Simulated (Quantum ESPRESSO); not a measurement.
# Exchange couplings of the two nearest Mn shells in tetragonal KMnAs from total energies

## Problem

Tetragonal KMnAs (space group P4/nmm) is a layered compound in which the manganese atoms form flat square nets. Anyone who wants to simulate its spin waves or its magnetic response to temperature needs the couplings between the Mn moments. Total-energy calculations give only the energies of whole arrangements, so the couplings must be extracted from them, and the extraction needs a test.

Three antiparallel arrangements, A, B and C, are considered. In B, parallel rows of moments alternate in direction; C is a chequerboard. The computed energies of A and B relative to the parallel state are given below, with the moment and the constant needed later.

| quantity | symbol | value | unit | origin |
| --- | --- | --- | --- | --- |
| energy of arrangement A (12 atoms in the cell) less the parallel state, per Mn atom | $\Delta E_A$ | −219.3 | meV | computed [1] |
| energy of arrangement B (12 atoms in the cell) less the parallel state, per Mn atom | $\Delta E_B$ | −285.2 | meV | computed [1] |
| moment on Mn in the parallel state (atomic sphere) | $m$ | 3.65 | μB | computed [1] |
| largest change of the moment between the arrangements | $\delta m$ | 2.5 | % | computed [1] |

[1] Computed: Quantum ESPRESSO, PBEsol, smearing 0.05 eV, collinear, self-consistent, no spin-orbit coupling.

Constants: $k_B$ = 8.6173×10⁻⁵ eV/K.

The next table counts the neighbours of one Mn atom. The distances stand in the ratio $1:\sqrt2:2$, as they must on a square net.

Mn–Mn shells and the mean number of antiparallel neighbours of one Mn atom in each arrangement (counted from the cells):

| shell | distance (Å) | neighbours z | antiparallel in A | antiparallel in B | antiparallel in C |
| --- | --- | --- | --- | --- | --- |
| 1 | 3.091 | 4 | 2 | 2 | 4 |
| 2 | 4.372 | 4 | 2 | 4 | 0 |
| 3 | 6.183 | 4 | 4 | 0 | 0 |

Take the energy as

$$E=-\sum_{i\neq j}J_{ij}\,\mathbf e_i\cdot\mathbf e_j ,$$

with unit vectors $\mathbf e_i$ along the moments, each pair counted twice, and $J>0$ favouring parallel moments.

1. Keep two shells and find $J_1$ and $J_2$ from A and B.
2. Find the Curie–Weiss temperature these couplings imply, and restate $J_1$ for a Hamiltonian written in spins $\mathbf S_i$.
3. Predict the energy of C and compare it with a direct calculation.
4. Examine what could cause the difference, and identify the input that limits the accuracy.

## Solution

### Counting reversed neighbours

Assume that the moments are rigid and that the pair couplings are the same in every arrangement. In the parallel state every product $\mathbf e_i\cdot\mathbf e_j$ is $+1$, and the energy per Mn atom is $-\sum_n z_nJ_n$. If $n_n$ of the $z_n$ neighbours in shell $n$ are antiparallel, the energy becomes

$$-\sum_n J_n\left[(z_n-n_n)-n_n\right]=-\sum_n z_nJ_n+2\sum_n n_nJ_n .$$

The difference from the parallel state is therefore $\Delta E=2\sum_n n_nJ_n$. Cutting the sum after the second shell leaves two equations for two unknowns:

$$\Delta E_A=2(n_{A1}J_1+n_{A2}J_2),\qquad \Delta E_B=2(n_{B1}J_1+n_{B2}J_2).$$

Their determinant is

$$D=n_{A1}n_{B2}-n_{A2}n_{B1}=2\times4-2\times2=4 .$$

Since it is not zero, the equations are independent. Eliminating $J_2$ gives

$$J_1=\frac{n_{B2}\Delta E_A-n_{A2}\Delta E_B}{2D}=\frac{4(-219.3)-2(-285.2)}{2\times4}\ \text{meV}=\frac{-306.8}{8}\ \text{meV}=-38.35\ \text{meV},$$

and eliminating $J_1$ gives

$$J_2=\frac{n_{A1}\Delta E_B-n_{B1}\Delta E_A}{2D}=\frac{2(-285.2)-2(-219.3)}{2\times4}\ \text{meV}=\frac{-131.8}{8}\ \text{meV}=-16.47\ \text{meV}.$$

Both couplings favour antiparallel moments. They compete, because the chequerboard that satisfies every nearest pair leaves all second neighbours parallel.

### Curie–Weiss temperature

In a field $\mathbf B$, a moment of size $\mu$ appears twice in the double sum, so the terms containing $\mathbf e_i$ are

$$-\mathbf e_i\cdot\Big(2\sum_jJ_{ij}\mathbf e_j+\mu\mathbf B\Big).$$

The mean-field step replaces each $\mathbf e_j$ by its average $\sigma$ along the field. The moment then feels $h=2\sigma\sum_nz_nJ_n+\mu B$. With $u=\cos\vartheta$ and $x=h/k_BT\ll1$, its thermal average is

$$\sigma=\frac{\int_{-1}^{1}u(1+xu)\,du}{\int_{-1}^{1}(1+xu)\,du}=\frac{2x/3}{2}=\frac{h}{3k_BT}.$$

Inserting $h$ and solving for $\sigma$ gives

$$\sigma=\frac{\mu B}{3k_B(T-\theta)},\qquad k_B\theta=\frac23\sum_nz_nJ_n .$$

The sum is

$$4(-38.35)+4(-16.47)=-153.4-65.88=-219.3\ \text{meV},$$

so that

$$\theta=\frac{2\times(-219.3\times10^{-3}\ \text{eV})}{3\times8.6173\times10^{-5}\ \text{eV/K}}=-1700\ \text{K}.$$

The sum equals $\Delta E_A$, and this is no accident. In A, half the neighbours in each of the two shells are reversed, so their pair energies cancel and $\Delta E_A$ measures the parallel state's exchange energy alone. The value of $\theta$ describes the high-temperature susceptibility; it is not an ordering temperature. It also leaves out the coupling of a moment to the one straight above or below it in the next manganese net, because that pair is parallel in every arrangement.

### The coupling between spins

Many programs use $H=\sum J'_{ij}\,\mathbf S_i\cdot\mathbf S_j$ with each pair counted once. Equating the energy of one pair, $J'S^2=-2J$, and taking $S=m/2$ with $m$ in $\mu_B$, gives

$$J_1'=-\frac{2J_1}{S^2}=-\frac{2(-38.35\ \text{meV})}{(3.65/2)^2}=23.0\ \text{meV}.$$

Here a positive sign means antiparallel. The number depends on the atomic sphere in which $m$ was counted. With the whole spin $5/2$ of a formal Mn²⁺ ion, $J_1'$ would be only about 12 meV, so $J_1'$ must always be used with the $S$ that produced it.

### Prediction for the chequerboard

Arrangement C reverses all four nearest neighbours and no second neighbours:

$$\Delta E_C=2\left[4(-38.35)+0(-16.47)\right]\ \text{meV}=-306.8\ \text{meV}.$$

| quantity | estimate | reference | unit | estimate less reference |
| --- | --- | --- | --- | --- |
| energy of arrangement C (6 atoms in the cell) less the parallel state, per Mn atom | −306.8 | −416.8 (a) | meV | +110 (+26 %) |

(a) Full calculation, as in [1].

The reference is a self-consistent calculation of C at the same level as the inputs. The model correctly places C below A and B, but understates its energy gain by about a quarter.

### What the third shell does

With $J_3$ restored, the counts give

$$\Delta E_A=4J_1+4J_2+8J_3,\qquad \Delta E_B=4J_1+8J_2,\qquad \Delta E_C=8J_1 .$$

The two-shell prediction is the combination $4\Delta E_A-2\Delta E_B$, which now equals $8J_1+32J_3$. It misses the true $\Delta E_C$ by $32J_3$. A parallel-favouring $J_3$ of about $110/32\approx3.4$ meV, less than a tenth of the fitted $|J_1|$, is enough to remove the whole miss. One coupling fitted to one miss does so by construction; what the number shows is how small a neglected coupling suffices.

The change of moment is too small to do so. If pair energies scale as $m^2$, a 2.5 % change in $m$ alters them by 5 %. The two-shell pair energies per atom are about 219 meV in the parallel state, zero in A, −66 meV in B and −88 meV in C. Even with all signs adverse, the miss would shift by only about 20 meV.

A difference in electronic structure is harder to exclude. The parallel state and A are metallic, with partly filled levels at the Fermi energy; B and C have almost none, which points to a gap. Pair couplings need not carry over from one kind of state to the other. The miss disappears if A lies $110/4=27.5$ meV per Mn atom above its two-shell pair energy, and the three energies cannot tell whether $8J_3$ or the metallic state puts it there. The third shell is therefore a possible cause, not an established one. The inferred $J_3$ may also contain four-spin terms.

If the third shell is the cause, the fitted couplings are really $J_1+4J_3$ and $J_2-2J_3$, and removing the admixture gives $J_1\approx-52$ meV and $J_2\approx-10$ meV. The same two values follow from $\Delta E_B$ and $\Delta E_C$ alone, so they do not depend on how A is explained. They do depend on the metallic parallel state, from which both differences are measured, and no further arrangement tests them.

Nor is −52 meV purely a nearest-neighbour coupling. A fourth neighbour on the square net is reached by a third-neighbour step followed by a nearest-neighbour step at right angles. The first step always reverses the moment in A and never does in B or C. Of the eight fourth neighbours, $2(4-2)=4$ are thus antiparallel in A, $2\times2=4$ in B and $2\times4=8$ in C. These are twice the first-shell counts, so $J_4$ leaves no trace in the miss, and the value found is $J_1+2J_4$. A simulation that adds $J_4$ separately cannot take −52 meV as its $J_1$.

The Curie–Weiss temperature changes less. With a third shell its sum becomes $\Delta E_A-4J_3$, which makes $\theta$ about 6 % more negative. If instead the metallic state raises A and $J_3$ is zero, the sum is $-219.3-27.5=-246.8$ meV and $\theta$ is about 13 % more negative.

### The limiting input

The limiting input is $\Delta E_A$. An error of 1 meV in it moves the predicted $\Delta E_C$ by 4 meV and the fitted $J_1$ by 0.5 meV, whereas the same error in $\Delta E_B$ has half these effects. Arrangement A is also the only one of the three in which third neighbours are reversed, and the only metallic one, so both possible causes of the miss enter through the most heavily weighted energy. All energies were computed with a single density of k-points and a single smearing width; how far $\Delta E_A$ would move with other choices was not examined.

For the real material there is a further doubt, which the comparison cannot reveal because both sides share it. Semilocal functionals such as PBEsol tend to make Mn 3d states too extended and antiparallel coupling too strong. If all the energy differences are too large by a common factor, $J_1$, $J_2$ and $\theta$ are too large in magnitude by that same factor.

Measured cost of this study's runs, whether or not they are used above (Quantum ESPRESSO's pw.x, SCF, PBEsol, spin-polarised, KMnAs, cutoff 544.2 eV), all on 4 MPI ranks of Intel Xeon at 2.70GHz, shared host:

| atoms | k-mesh | runs | wall time |
| --- | --- | --- | --- |
| 6 | 8×8×6 | 2 | 2.9 to 3.1 min each |
| 12 | 8×4×6 | 1 | 18 min |
| 12 | 4×8×6 | 1 | 15 min |

[Starting structures of one or more of these runs were taken from the Materials Project.]

[This study's Quantum ESPRESSO runs used version 7.5.]
